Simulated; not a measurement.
# How many bands does the GW gap of FeS2 (Marcasite) need?

Wanted: a G0W0 gap for FeS2 (Marcasite) that is converged in bands and cutoff, or an estimate of the limit.

Main program and level: unnamed code; G0W0 on PBE, plane waves, PAW.

The database entry behind the starting cell differs from later determinations by our own check (an axis about 0.6 % short against later determinations), so it need not match the best structure at ambient conditions.

In doubt: one-shot GW on d or f shells is unsure, so the values of those runs are not to be relied on.

**1. Set-up**

It takes space group Pnnm (No. 58, orthorhombic). Conventional cell: a = 4.440 Å, b = 5.390 Å, c = 3.370 Å, α = 90.00°, β = 90.00°, γ = 90.00°. Nearest to Fe lie 6 S at 2.21 to 2.24 Å. Nearest to S lie 3 Fe at 2.21 to 2.24 Å and 1 S at 2.25 Å. Farther neighbours and most contacts between anions are not listed.

The cell and positions come from the Crystallography Open Database and are kept as given unless a step says otherwise. The default PAW set here is soft_2. Its files were made with PBE.

**2. 104 empty bands, screening to 69 eV**

G0W0 replaces the xc potential by the self-energy, built once from these orbitals. Only a window of levels is corrected, while the sums run over the empty bands that the input names.

Contents of input.yaml:

```yaml
crystal:
  lattice:
    - [4.44, 0.0, 0.0]
    - [0.0, 5.39, 0.0]
    - [0.0, 0.0, 3.37]
  atoms:
    - { symbol: Fe, position: [0.0, 0.0, 0.0] }
    - { symbol: Fe, position: [0.5, 0.5, 0.5] }
    - { symbol: S, position: [0.203, 0.375, 0.0] }
    - { symbol: S, position: [0.297, 0.875, 0.5] }
    - { symbol: S, position: [0.797, 0.625, 0.0] }
    - { symbol: S, position: [0.703, 0.125, 0.5] }
kpoints:
  mp_grid: { grid: [4, 4, 6] }
hamiltonian:
  xc: pbe
scf:
  occupations: { method: fixed }
gw:
  n_empty_bands: 104
  ecut_chi: 69
  qp_bands: [v2, c2]
  qp_kpoints: band_edges
  screening: { model: contour_deformation }
```

Command:

```sh
> dft run input.yaml --threads 3 --pin off --max-ram 92160MiB --backend cuda --events-out ev --progress --plain --runs-dir out --devices 1 --max-vram 13GiB  # rebuilt from the run's record
```

Numbers of over 12 decimals in the logs are rounded to 6 here.

What it wrote:

```text
GPUs: using 1 of 1 available (devices: 1).
Engine: dft, x86_64-unknown-linux-gnu
Pseudopotentials: kind: paw
Pseudopotential: Fe, paw, valence charge 16, recommended cutoff 420 eV (normal), Fe.paw
Pseudopotential: S, paw, valence charge 6, recommended cutoff 420 eV (normal), S.paw
Functional definition: PBE
  parameter kappa = 0.804
  parameter beta = 0.066725
  exchange = pbe_x(kappa = kappa, mu = beta*pi^2/3)
  correlation = pbe_c(beta = beta)
device memory: the entry about to start is reckoned to put 1.3 GiB on a device that reports 32.4 GiB free (of which the cap on the GPU budget leaves the run 13.0 GiB)
GPU FFT provider: cuFFT
GPU libraries: cuBLAS 13.8.2, cuFFT 12.4.0, cuSOLVER 12.3.4
Crystal: 6 atoms, lattice volume = 80.649 Å³
Basis set: ecut = 420 eV, 1587 PW (Γ)
Bands: 34, of which v1, the nominal top of the filled ones, is band 28 counted from 1 (27 counted from 0)
Symmetry: 8 space group operations
Space group: Pnnm (ITA 58), of the structure as read, at distance tolerance 4.3e-5 Å
k-points: 36 of 96
Non-local potential: Fe, projectors of the file, l = 0: 3, l = 1: 2, l = 2: 3, l = 3: 1
Non-local potential: S, projectors of the file, l = 0: 2, l = 1: 2, l = 2: 2
PAW form: soft (Blöchl's): semilocal exchange-correlation on the pseudo side does not see the compensation charge
PAW one-centre angular grid: Fe, 590 points (default); XC on 64 Gauss nodes
PAW one-centre angular grid: S, 110 points (default); XC on 64 Gauss nodes
Initial density: superposition of atomic densities (neutral atoms: chi_scale 0, normalization atom), corrected by the library's trained network
Initial wavefunctions: pseudopotential atomic-orbital guess
GPU buffer pool allocated for 28800 grid points (all kernels)
GPU transforms: local potential and band sums: pruned to the plane-wave sphere, on 30×40×24
Functional: x = pbe(κ = 0.804, μ = 0.219515), c = pbe(β = 0.066725)
SCF iter   1: F=—  HF=-12572.409797 eV  |F-HF|=—  |Δ(HF+E_count)|=         —  Δρ=6.45e-3  dr2=1.04e-2  ethr=1.77e-3  ⟨swp⟩=4.8  Hψ=4321  notcnv=0  defer=128
preconditioner: auto → Resta (q_TF=auto, 2.567 Å⁻¹)  ε∞=13.2  [insulator: Δε(μ)=0.929 eV  Ē_g=7.498 eV  n_scr=20 (ndim 8)  ℏωp=26.2 eV  f_vac=0.000  ε∞_Penn≈13.2]
SCF iter   2: F=—  HF=-12572.406455 eV  |F-HF|=—  |Δ(HF+E_count)|=   3.34e-3  Δρ=3.97e-3  dr2=5.86e-3  ethr=1.85e-5  ⟨swp⟩=2.1  Hψ=2281  notcnv=0  defer=144
SCF iter   3: F=—  HF=-12572.408133 eV  |F-HF|=—  |Δ(HF+E_count)|=   1.68e-3  Δρ=5.31e-3  dr2=2.06e-2  ethr=1.05e-5  ⟨swp⟩=2.8  Hψ=2220  notcnv=0  defer=144  recentre
SCF iter   4: F=—  HF=-12572.406111 eV  |F-HF|=—  |Δ(HF+E_count)|=   2.02e-3  Δρ=5.99e-4  dr2=1.06e-4  ethr=1.05e-5  ⟨swp⟩=2.3  Hψ=1700  notcnv=0  defer=143
SCF iter   5: F=—  HF=-12572.406126 eV  |F-HF|=—  |Δ(HF+E_count)|=   1.41e-5  Δρ=1.35e-4  dr2=1.03e-5  ethr=1.89e-7  ⟨swp⟩=2.5  Hψ=2008  notcnv=0  defer=105
SCF iter   6: F=—  HF=-12572.406128 eV  |F-HF|=—  |Δ(HF+E_count)|=   2.61e-6  Δρ=3.99e-5  dr2=1.04e-6  ethr=1.84e-8  ⟨swp⟩=2.4  Hψ=1693  notcnv=0  defer=65
SCF iter   7: F=—  HF=-12572.406129 eV  |F-HF|=—  |Δ(HF+E_count)|=   3.94e-7  Δρ=1.86e-5  dr2=2.39e-7  ethr=1.86e-9  ⟨swp⟩=2.4  Hψ=1839  notcnv=0  defer=65
SCF iter   8: F=-12572.406129 eV  HF=-12572.406129 eV  |F-HF|=9.23e-9  |Δ(HF+E_count)|=   4.02e-9  Δρ=4.46e-6  dr2=1.49e-8  ethr=1.79e-10  ⟨swp⟩=7.9  Hψ=3937  notcnv=0
SCF 1 converged in 8 iterations: F = -12572.406129 eV  dr2 = 1.49e-8
  greatest PAW one-centre occupation: 1.000 electrons in one spin orbital (limit 2), on the Fe atom at site 1 (counted from 0), in its partial waves of l = 0
device memory: the entry about to start is reckoned to put 1.8 GiB on a device that reports 26.4 GiB free (of which the cap on the GPU budget leaves the run 13.0 GiB)
NSCF: frozen V_eff on 36 k-points
the band table was solved once the SCF had ended and its energy, with any forces and stress, was formed, with the checks that follow a solve (4850 applications of the Hamiltonian). They found nothing against the state; the energy, forces and stress were not computed again (output.eigenvalues in the input reference)
device memory: the entry about to start is reckoned to put 3.0 GiB on a device that reports 26.4 GiB free (of which the cap on the GPU budget leaves the run 13.0 GiB)
NSCF: frozen V_eff on 36 k-points
G₀W₀ screening: q 1/36
[... further progress lines ...]
SCF converged after 8 iterations
Free energy (F): -12572.406129 eV
Harris-Foulkes:  -12572.406129 eV  (|F-HF|=9.23e-9)
Internal energy: -12572.406129 eV  (E = F + TS)
E sigma→0 (E₀):  -12572.406129 eV
Fermi energy:    12.659727 eV
--- Per-component energies (eV) ---
  E_band       = -481.953995
  E_kinetic    = 1147.280651
  E_local      = -6145.460875  (includes V_loc(G=0)·N_el)
  E_nonlocal   = 540.301777
  E_hartree    = 2623.749709
  E_xc         = -630.498916
  E_vxc        = -662.428223  (∫ρ·V_xc dr)
  E_paw        = -5128.637221  (= ΣΔE_a)
  E_vpaw       = -609.159208  (= ΣTr[D̂ρ^β])
  E_aug_tail   = 0.001657  (compensation charges beyond the density's cutoff)
  E_ewald      = -4979.142911
  E_smearing   = -0.000000  (= −TS)
  E_closure    = 0.000000  (closes the sum)
  Σ components = -12572.406129   (vs F -12572.406129, Δ=0.00e0)
--- Band table (eV; the first three rows and the last of 36) ---
  k-point 0: bands = [... 24 lower, 11.7078, 11.8915, 11.9306, 12.1993, 13.8618, 14.1352, 15.3847, 15.7995, ... 2 higher]
  k-point 1: bands = [... 24 lower, 11.6823, 11.7833, 12.4393, 12.5041, 14.1671, 14.2248, 14.9238, 15.4604, ... 2 higher]
  k-point 2: bands = [... 24 lower, 11.6257, 11.7964, 12.4634, 12.5998, 14.0352, 14.3427, 14.4276, 14.8209, ... 2 higher]
  k-point 35: bands = [... 24 lower, 12.0629, 12.0629, 12.3421, 12.3421, 14.2805, 14.2805, 14.8174, 14.8174, ... 2 higher]
--- G₀W₀: contour deformation, 7 samples at zero and on the imaginary axis and 1 off it, 96 q-points, 104 empty bands' worth ---
  eigenvalues of the whole cell's RPA ε∞ on this k-mesh (on a slab, of 1 + 4πα/V) = 18.2801, 20.2760, 21.3111; static W/v taken at q = 0 is 0.049938
  gw.qp_kpoints: band_edges: 36 of 36 stored k-points solved, in 2 passes; an edge of the gap read off the rows below is read off those points alone
  `?` marks the rows in doubt; gw_qp.tsv's column doubts and the gw_qp event give each row's grounds
    ik  band        ε_KS         Σx   Σc(E_QP)       V_xc       Z   E_QP_lin       E_QP  E_QP is
     0    27     11.9306   -33.6066     5.2010   -29.2777  0.6515    12.7815    12.8027  root
     0    28     12.1993   -30.6801     3.1582   -28.4459  0.6751    13.1083    13.1233  root
     0    29     13.8618   -11.9456    -3.3050   -15.7138  0.7589    14.3286    14.3251  root
     0    30     14.1352   -25.5928    -3.4859   -30.2448  0.6815    15.3553    15.3014  root
     1    27     12.4393   -31.9697     4.4719   -28.2910  0.6728    13.2195    13.2324  root
     1    28     12.5041   -31.2942     4.9669   -27.0025  0.6770    13.1687    13.1794  root
     1    29     14.1671   -17.6996    -2.5824   -20.9699  0.7276    14.8644    14.8550  root
     1    30     14.2248   -24.5810    -3.8816   -29.6184  0.6825    15.4357    15.3805  root
     2    27     12.4634   -34.2028     5.7038   -29.2789  0.6614    13.2282    13.2433  root
     2    28     12.5998   -34.9310     6.2897   -29.3820  0.6605    13.3259    13.3405  root
     2    29     14.0352   -23.4721    -3.9194   -28.5235  0.6869    15.2146    15.1672  root
     2    30     14.3427   -23.4510    -3.9824   -28.5428  0.6856    15.5002    15.4521  root
     3    27     12.2969   -35.6096     6.5830   -29.8267  0.6452    13.0769    13.0971  root
     3    28     12.2969   -35.6096     6.5830   -29.8267  0.6452    13.0769    13.0971  root
     3    29     14.2049   -22.2605    -5.0106   -28.4361  0.6813    15.4368    15.3698  root
     3    30     14.2049   -22.2605    -5.0106   -28.4361  0.6813    15.4368    15.3698  root
     4    27     12.0904   -33.2598     5.0481   -29.0570  0.6590    12.9179    12.9358  root
     4    28     12.1942   -29.2459     4.1266   -25.7838  0.6851    12.8491    12.8587  root
     4    29     13.7870   -14.8199    -2.9617   -18.3756  0.7451    14.3867    14.3811  root
     4    30     13.9693   -24.1956    -3.3163   -28.6300  0.6920    15.1257    15.0873  root
     5    27     12.3231   -31.5990     5.2480   -27.0253  0.6702    12.9856    12.9974  root
     5    28     12.5322   -30.8560     4.6600   -26.8766  0.6805    13.2027    13.2128  root
     5    29     14.0996   -22.5503    -3.9472   -27.5988  0.6945    15.2418    15.2010  root
     5    30     14.2735   -16.2432    -2.9590   -19.8560  0.7320    14.9367    14.9273  root
[...]
7    29     13.8196   -23.6994    -4.4081   -29.3401  0.6847    15.0987    15.0521  root ?
     7    30     13.8196   -23.6994    -4.4081   -29.3401  0.6847    15.0987    15.0521  root ?
[...]
10    29     13.7586   -22.7175    -4.5680   -28.4852  0.6903    15.0182    14.9583  root ?
    10    30     13.7586   -22.7175    -4.5680   -28.4852  0.6903    15.0182    14.9583  root ?
[...]
19    29     13.7684   -21.9231    -5.0206   -28.1786  0.6910    15.0506    15.0033  root ?
[...]
34    27     12.2285   -34.4178     6.1423   -29.0579  0.6498    12.9922    13.0110  root
    34    28     12.2285   -34.4178     6.1423   -29.0579  0.6498    12.9922    13.0110  root
    34    29     14.3693   -19.4155    -3.3531   -23.6325  0.7107    15.2546    15.2332  root
    34    30     14.3693   -19.4155    -3.3531   -23.6325  0.7107    15.2546    15.2332  root
    35    27     12.3421   -36.1693     6.8018   -30.1644  0.6446    13.1193    13.1390  root
    35    28     12.3421   -36.1693     6.8018   -30.1644  0.6446    13.1193    13.1390  root
    35    29     14.2805   -15.4721    -3.2892   -19.4299  0.7348    14.9590    14.9490  root
    35    30     14.2805   -15.4721    -3.2892   -19.4299  0.7348    14.9590    14.9490  root
```

Wall time 27 s (1 × NVIDIA H100 80GB HBM3 (shared by 6 runs) with 3 threads of AMD EPYC 7R13 (Zen 3), shared host); peak memory 1.3 GiB; 50 s of CPU time.

Reading the cycles: dr2 is the Hartree energy of the density residual (eV), the measure of convergence; HF is the Harris–Foulkes estimate of the energy, which meets the free energy F at convergence.

This step gave:

```
bands summed                                 : 132
RPA ε∞ on this mesh (eigenvalues)            : 18.28, 20.28, 21.31
plane waves in the screening matrix          : 113
q-points in the mesh                         : 96
G0W0 gap on the mesh                         : 0.9810 eV
k of the valence top                         : 0.25, 0, 0.1667
k of the conduction bottom                   : 0, 0, 0
starting gap on the mesh                     : 0.9165 eV
Z at the valence top                         : 0.6848
Z at the conduction bottom                   : 0.7589
least direct G0W0 gap on the computed points : 1.202 eV
```

The gap on the mesh goes from 0.92 eV to 0.98 eV, a correction of +0.06 eV, though a band edge has moved to another state.

**3. 296 empty bands, screening to 138 eV**

Another rung: the empty bands reach about as high as the screening cutoff, so the two stay in balance.

input.yaml, as its differences from that of step 2:

```diff
@@ -19,4 +19,4 @@
 gw:
-  n_empty_bands: 104
-  ecut_chi: 69
+  n_empty_bands: 296
+  ecut_chi: 138
   qp_bands: [v2, c2]
```

What it wrote:

```text
GPUs: using 1 of 1 available (devices: 1).
[...]
GPU FFT provider: cuFFT
GPU libraries: cuBLAS 13.8.2, cuFFT 12.4.0, cuSOLVER 12.3.4
Crystal: 6 atoms, lattice volume = 80.649 Å³
Basis set: ecut = 420 eV, 1587 PW (Γ)
Bands: 34, of which v1, the nominal top of the filled ones, is band 28 counted from 1 (27 counted from 0)
Symmetry: 8 space group operations
[...]
k-points: 36 of 96
[...]
GPU buffer pool allocated for 28800 grid points (all kernels)
[...]
SCF iter   1: F=—  HF=-12572.409797 eV  |F-HF|=—  |Δ(HF+E_count)|=         —  Δρ=6.45e-3  dr2=1.04e-2  ethr=1.77e-3  ⟨swp⟩=4.8  Hψ=4321  notcnv=0  defer=128
[...]
SCF iter   8: F=-12572.406129 eV  HF=-12572.406129 eV  |F-HF|=9.23e-9  |Δ(HF+E_count)|=   4.02e-9  Δρ=4.46e-6  dr2=1.49e-8  ethr=1.79e-10  ⟨swp⟩=7.9  Hψ=3937  notcnv=0
SCF 1 converged in 8 iterations: F = -12572.406129 eV  dr2 = 1.49e-8
[...]
NSCF: frozen V_eff on 36 k-points
[...]
G₀W₀ screening: q 1/36
[... further progress lines ...]
SCF converged after 8 iterations
Free energy (F): -12572.406129 eV
[...]
Internal energy: -12572.406129 eV  (E = F + TS)
E sigma→0 (E₀):  -12572.406129 eV
Fermi energy:    12.659727 eV
[...]
--- Band table (eV; the first three rows and the last of 36) ---
  k-point 0: bands = [... 24 lower, 11.7078, 11.8915, 11.9306, 12.1993, 13.8618, 14.1352, 15.3847, 15.7995, ... 2 higher]
  k-point 1: bands = [... 24 lower, 11.6823, 11.7833, 12.4393, 12.5041, 14.1671, 14.2248, 14.9238, 15.4604, ... 2 higher]
  k-point 2: bands = [... 24 lower, 11.6257, 11.7964, 12.4634, 12.5998, 14.0352, 14.3427, 14.4276, 14.8209, ... 2 higher]
  k-point 35: bands = [... 24 lower, 12.0629, 12.0629, 12.3421, 12.3421, 14.2805, 14.2805, 14.8174, 14.8174, ... 2 higher]
[...]
0    27     11.9306   -33.6066     5.0047   -29.2777  0.6391    12.5917    12.6063  root
     0    28     12.1993   -30.6801     2.8840   -28.4459  0.6634    12.8402    12.8491  root
     0    29     13.8618   -11.9456    -3.6781   -15.7138  0.7532    13.9520    13.9519  root
     0    30     14.1352   -25.5928    -3.8131   -30.2448  0.6713    14.9947    14.9742  root
     1    27     12.4393   -31.9697     4.2569   -28.2910  0.6622    13.0097    13.0175  root
     1    28     12.5041   -31.2942     4.7523   -27.0025  0.6679    12.9593    12.9648  root
     1    29     14.1671   -17.6996    -2.8905   -20.9699  0.7199    14.5495    14.5469  root
     1    30     14.2248   -24.5810    -4.2306   -29.6184  0.6724    15.0524    15.0316  root
[...]
35    27     12.3421   -36.1693     6.6655   -30.1644  0.6351    12.9880    13.0026  root
    35    28     12.3421   -36.1693     6.6655   -30.1644  0.6351    12.9880    13.0026  root
    35    29     14.2805   -15.4721    -3.6200   -19.4299  0.7275    14.6205    14.6183  root
    35    30     14.2805   -15.4721    -3.6200   -19.4299  0.7275    14.6205    14.6183  root
```

Wall time 58 s (1 × NVIDIA H100 80GB HBM3 (shared by 6 runs) with 3 threads); peak memory 1.9 GiB.

This step gave:

```
bands summed                                 : 324
RPA ε∞ on this mesh (eigenvalues)            : 18.04, 19.97, 20.84
plane waves in the screening matrix          : 297
q-points in the mesh                         : 96
G0W0 gap on the mesh                         : 0.7628 eV
k of the valence top                         : 0, 0, 0.3333
k of the conduction bottom                   : 0, 0, 0
starting gap on the mesh                     : 0.9165 eV
Z at the valence top                         : 0.6515
Z at the conduction bottom                   : 0.7532
least direct G0W0 gap on the computed points : 1.103 eV
```

Against the run with 4×4×6 mesh, 104 empty bands, screening to 69 eV, the gap moves by −0.22 eV.

**4. 638 empty bands, screening to 230 eV**

input.yaml, as its differences from that of step 3:

```diff
@@ -19,4 +19,4 @@
 gw:
-  n_empty_bands: 296
-  ecut_chi: 138
+  n_empty_bands: 638
+  ecut_chi: 230.0
   qp_bands: [v2, c2]
```

What it wrote:

```text
GPUs: using 1 of 1 available (devices: 1).
[...]
GPU FFT provider: cuFFT
GPU libraries: cuBLAS 13.8.2, cuFFT 12.4.0, cuSOLVER 12.3.4
Crystal: 6 atoms, lattice volume = 80.649 Å³
Basis set: ecut = 420 eV, 1587 PW (Γ)
Bands: 34, of which v1, the nominal top of the filled ones, is band 28 counted from 1 (27 counted from 0)
Symmetry: 8 space group operations
[...]
k-points: 36 of 96
[...]
1    30     14.2248   -24.5810    -4.3818   -29.6184  0.6650    14.8937    14.8805  root
[...]
35    27     12.3421   -36.1693     6.5625   -30.1644  0.6271    12.8885    12.8996  root
    35    28     12.3421   -36.1693     6.5625   -30.1644  0.6271    12.8885    12.8996  root
    35    29     14.2805   -15.4721    -3.7685   -19.4299  0.7245    14.4704    14.4698  root
    35    30     14.2805   -15.4721    -3.7685   -19.4299  0.7245    14.4704    14.4698  root
[key lines of the parts left out:]
SCF converged after 8 iterations
Free energy (F): -12572.406129 eV
Fermi energy:    12.659727 eV
```

Elapsed: 3.3 min, on 1 × NVIDIA H100 80GB HBM3 (shared by 6 runs) with 3 threads; peak memory 4.2 GiB; 6.5 min of CPU time.

Numbers from this step:

| Property | Result |
| --- | --- |
| bands summed | 666 |
| RPA ε∞ on this mesh (eigenvalues) | 18.00, 19.92, 20.76 |
| plane waves in the screening matrix | 631 |
| G0W0 gap on the mesh | 0.7082 eV |
| k of the valence top | 0, 0, 0.3333 |
| k of the conduction bottom | 0, 0, 0 |
| starting gap on the mesh | 0.9165 eV |
| least direct G0W0 gap on the computed points | 1.056 eV |

Against the run with 4×4×6 mesh, 296 empty bands, screening to 138 eV, the gap moves by −0.05 eV.

**5. Changing the k mesh: 4×2×4 mesh, 296 empty bands, screening to 138 eV**

Only the mesh changes. It samples the long-range screening, which converges on its own terms. Bands and cutoff differ from the step before, so it is read against an earlier run that matches them.

input.yaml, as its differences from that of step 4:

```diff
@@ -13,3 +13,3 @@
 kpoints:
-  mp_grid: { grid: [4, 4, 6] }
+  mp_grid: { grid: [4, 2, 4] }
 hamiltonian:
@@ -19,4 +19,4 @@
 gw:
-  n_empty_bands: 638
-  ecut_chi: 230.0
+  n_empty_bands: 296
+  ecut_chi: 138
   qp_bands: [v2, c2]
```

What it wrote:

```text
GPUs: using 1 of 1 available (devices: 1).
[...]
GPU FFT provider: cuFFT
GPU libraries: cuBLAS 13.8.2, cuFFT 12.4.0, cuSOLVER 12.3.4
Crystal: 6 atoms, lattice volume = 80.649 Å³
Basis set: ecut = 420 eV, 1587 PW (Γ)
Bands: 34, of which v1, the nominal top of the filled ones, is band 28 counted from 1 (27 counted from 0)
Symmetry: 8 space group operations
[...]
k-points: 18 of 32
[...]
1    30     14.3131   -20.0613    -2.9186   -23.5018  0.7041    14.8409    14.8349  root
[...]
17    27     12.3455   -36.2053     6.6972   -30.1666  0.6342    12.9891    13.0039  root
    17    28     12.3455   -36.2053     6.6972   -30.1666  0.6342    12.9891    13.0039  root
    17    29     14.2780   -15.4050    -3.6805   -19.4227  0.7269    14.6176    14.6152  root
    17    30     14.2780   -15.4050    -3.6805   -19.4227  0.7269    14.6176    14.6152  root
[key lines of the parts left out:]
SCF converged after 8 iterations
Free energy (F): -12572.397168 eV
Fermi energy:    12.675366 eV
```

Elapsed: 25 s, on 1 × NVIDIA H100 80GB HBM3 (shared by 6 runs) with 3 threads; peak memory 1.5 GiB; 50 s of CPU time.

Numbers from this step:

- bands summed: 324
- RPA ε∞ on this mesh (eigenvalues): 18.15, 20.25, 20.78
- plane waves in the screening matrix: 297
- G0W0 gap on the mesh: 0.7490 eV
- k of the valence top: 0.25, 0, 0.25
- k of the conduction bottom: 0, 0, 0
- starting gap on the mesh: 0.8994 eV
- least direct G0W0 gap on the computed points: 1.120 eV

Against the run with 4×4×6 mesh, 296 empty bands, screening to 138 eV, the gap moves by −0.014 eV. A band edge is found at another k point on this mesh.

[end of part 1 of 2]

[Paths, hosts, dates, memory and timing lines, banners, echoed tables and standing remarks are left out of the program output.]

[Logs are printed without paths, hosts, clocks, repeated set-up lines and the standing remarks that a program may print on its own settings, such as how far it seeks lower states.]

[Runs of the session that timed out or met a known fault of the program may be left out.]

[Cells called generated may have been cut or substituted from an entry of the Crystallography Open Database or the Materials Project.]

[Hosts, paths, dates, database ids (printed as entryN), source tags and the programs' standing remarks are cut or masked in the printed files.]
